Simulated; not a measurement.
# Cost against accuracy in the optics of RbScS2, part 2 of 2

Settings are changed, step by step, from a base run on RbScS2.

DFT, PBE, plane-wave PAW, default files, scalar-relativistic, independent-particle optical response without local fields.

So far. Step 5 (Scissors of 1.2 eV): ε∞ goes from 6.37 to 5.35, the least direct gap goes from 2.48 to 3.68 eV, the onset goes from 2.48 to 3.68 eV and the main peak goes from 2.90 to 4.10 eV, at about the same cost.

## (6) Scissors of 1.6 eV (continued)

The Im ε, E ∥ x or y has structure finer than the step of the table below, so its rows give means over 0.5 eV, whole bins alone (the curve runs from 0 to 14 eV). Peaks (eV: height): base run 2.90: 11.6, 4.55: 8.55, 6.05: 6.78, 7.50: 5.38; scissors of 1.6 eV 4.50: 11.6, 6.15: 8.55, 7.65: 6.78, 9.10: 5.38.

The runs together, line E ∥ x or y. Table of Im ε, E ∥ x or y by photon energy; means over each step:

```csv
photon energy (eV),base run,scissors of 1.6 eV
2.0,2.5e-5,0
2.5,2.65,0
3.0,10.3,0
3.5,4.47,0
4.0,4.40,1.21
4.5,7.76,10.0
5.0,7.03,5.48
5.5,6.76,3.92
6.0,5.79,7.24
6.5,2.81,7.45
7.0,2.38,6.73
7.5,4.83,6.10
8.0,2.95,3.36
8.5,2.94,2.19
9.0,3.19,4.54
9.5,2.99,3.38
10.0,2.66,2.82
10.5,2.21,3.17
11.0,2.27,2.99
11.5,2.11,2.84
12.0,2.05,2.23
12.5,1.91,2.24
13.0,1.75,2.19
13.5,1.23,2.02
```

ε∞ goes from 6.37 to 5.10, the least direct gap goes from 2.48 to 4.08 eV, the onset goes from 2.48 to 4.08 eV and the main peak goes from 2.90 to 4.50 eV, at about the same cost.

## (7) Scissors of 2 eV

Input file input.yaml:

```yaml
crystal:
  lattice:
    - [1.91495, 1.105596898, 7.552]
    - [-1.91495, 1.105596898, 7.552]
    - [0.0, -2.211193796, 7.552]
  atoms:
    - { symbol: Rb, position: [0.0, 0.0, 0.0] }
    - { symbol: Sc, position: [0.5, 0.5, 0.5] }
    - { symbol: S, position: [0.77189, 0.77189, 0.77189] }
    - { symbol: S, position: [0.22811, 0.22811, 0.22811] }
kpoints:
  mp_grid: { grid: [7, 7, 7] }
scf:
  occupations: { method: fixed }
hamiltonian:
  xc: pbe
  pseudopotentials: { kind: paw }
output:
  optics:
    e_range: [0, 14]
    de: 0.05
    sigma: 0.1
    scissors: 2.0
    nscf_kmesh: { grid: [8, 8, 8] }
    bands: { spectra_wanted_up_to: 14 }
```

Started as:

```
dft run input.yaml --threads 4 --pin off --max-ram 8192MiB --backend cpu --events-out ev --progress --plain --runs-dir out
```

Numbers of over 12 decimals in the logs are rounded to 6 here.

What it wrote:

```text
[...]
Crystal: 4 atoms, lattice volume = 95.933 Å³
Basis set: ecut = 420 eV, 1885 PW (Γ), FFT grids on a1−a3, a2−a3, a3
Bands: 20, of which v1, the nominal top of the filled ones, is band 16 counted from 1 (15 counted from 0)
[...]
k-points: 44 of 343
[...]
SCF 1 converged in 8 iterations: F = -7214.183773 eV  dr2 = 5.35e-12
[...]
SCF converged after 8 iterations
Free energy (F): -7214.183773 eV
[...]
Fermi energy:    6.461890 eV
[...]
(head of the table of spectra)
# eps_inf(xx yy zz) = 5.050367 5.050367 4.557850
# eps_inf_bands = all
# eps_inf_summed_bands(xx yy zz) = 5.022078 5.022078 4.528242
# eps_inf_completed(xx yy zz) = 5.050367 5.050367 4.557850
# k_sum = mesh_cells
# eps2_relative_error = 0.0009
# eps_inf_relative_error = 0.0040
# f_sum_n_eff(xx yy zz) = 24.601998 24.601998 24.513459 of n_electrons = 32.000000
# f_sum_n_eff_momentum_only(xx yy zz) = 26.447442 26.447442 26.373275
# n_bands = 42
# n_bands_set_by = photon_energy
# valid_up_to_ev = 17.407993
# evaluated_top_ev = 70.300000
# all_electron_strengths = true
# band_completion = completed
# lanczos_steps = 7
# wanted_up_to_ev = 14.000000
# change_inside_cells = 0.0001 (estimated)
```

Run time: 64 s. Hardware: 4 threads of Intel Xeon at 2.50GHz (Skylake/Cascade Lake), shared host; peak memory 1.3 GiB; 4.1 min of CPU time.

This step gave:

```
electronic dielectric constant ε∞, mean over x, y and z (by symmetry where fewer were run) : 4.886
absorption onset, first axis (α over 10⁴ cm⁻¹, or the direct gap if that lies higher)      : 4.483 eV
main peak of Im epsilon, first axis                                                        : 4.900 eV
least direct gap on the mesh                                                               : 4.483 eV
bands summed                                                                               : 42
spectra valid up to                                                                        : 17.41 eV
electrons in the f-sum                                                                     : 24.60
```

The Im ε, E ∥ x or y has structure finer than the step of the table below, so its rows give means over 0.5 eV, whole bins alone (the curve runs from 0 to 14 eV). Peaks (eV: height): base run 2.90: 11.6, 4.55: 8.55, 6.05: 6.78, 7.50: 5.38; scissors of 2 eV 4.90: 11.6, 6.55: 8.55, 8.05: 6.78, 9.50: 5.38.

The runs together, line E ∥ x or y. The Im ε, E ∥ x or y by photon energy; means over each step:

```csv
photon energy (eV),base run,scissors of 2 eV
2.0,2.5e-5,0
2.5,2.65,0
3.0,10.3,0
3.5,4.47,0
4.0,4.40,2.5e-5
4.5,7.76,2.65
5.0,7.03,10.3
5.5,6.76,4.47
6.0,5.79,4.40
6.5,2.81,7.76
7.0,2.38,7.03
7.5,4.83,6.76
8.0,2.95,5.79
8.5,2.94,2.81
9.0,3.19,2.38
9.5,2.99,4.83
10.0,2.66,2.95
10.5,2.21,2.94
11.0,2.27,3.19
11.5,2.11,2.99
12.0,2.05,2.66
12.5,1.91,2.21
13.0,1.75,2.27
13.5,1.23,2.11
```

ε∞ goes from 6.37 to 4.89, the least direct gap goes from 2.48 to 4.48 eV, the onset goes from 2.48 to 4.48 eV and the main peak goes from 2.90 to 4.90 eV, at about the same cost.

## (8) The ladder

Times are for 4 threads of Intel Xeon at 2.50GHz (Skylake/Cascade Lake), shared host. The series side by side:

```csv
no.,run,"absorption onset, first axis (α over 10⁴ cm⁻¹, or the direct gap if that lies higher) (eV)","electronic dielectric constant ε∞, mean over x, y and z (by symmetry where fewer were run)","main peak of Im epsilon, first axis (eV)",time,memory (GiB)
1,spectrum,2.483,6.374,2.900,73 s,1.3
2,scissors of 0.4 eV,2.883,5.974,3.300,63 s,1.3
3,scissors of 0.8 eV,3.283,5.639,3.700,71 s,1.3
4,scissors of 1.2 eV,3.683,5.352,4.100,65 s,1.3
5,scissors of 1.6 eV,4.083,5.104,4.500,67 s,1.3
6,scissors of 2 eV,4.483,4.886,4.900,64 s,1.3
```

## (9) Outcome

| Item | Value |
| --- | --- |
| electronic dielectric constant ε∞, mean over x, y and z (by symmetry where fewer were run) (independent particles) | 6.37 |
| absorption onset, first axis (α over 10⁴ cm⁻¹, or the direct gap if that lies higher) | 2.48 eV |
| main peak of Im epsilon, first axis | 2.90 eV |
| photocurrent from vertical transitions in a film 500 nm thick on a perfect mirror (two passes), AM1.5G, no front reflection, all carriers collected | 6.41 mA/cm² |

**Reading.** ε∞ moves most in “scissors of 2 eV” (-23 %), “scissors of 1.6 eV” (-20 %) and “scissors of 1.2 eV” (-16 %). Lines 0.1 eV wide carry a tail of absorption under the direct gap, past the threshold already at 2.41 eV. Across the runs of step 8 the absorption onset, first axis (α over 10⁴ cm⁻¹, or the direct gap if that lies higher) runs from 2.48 eV (spectrum) to 4.48 eV (scissors of 2 eV). Excitons and phonon-assisted transitions are missing, and so are local fields; PBE gaps are as a rule too small, which pulls the onset down and ε∞ up. In the base run ε includes the program's bounded estimate of what the bands above those summed add.

[Logs are printed without paths, hosts, clocks, repeated set-up lines and the standing remarks that a program may print on its own settings, such as how far it seeks lower states.]

[Hosts, paths, dates, database ids (printed as entryN), source tags and the programs' standing remarks are cut or masked in the printed files.]
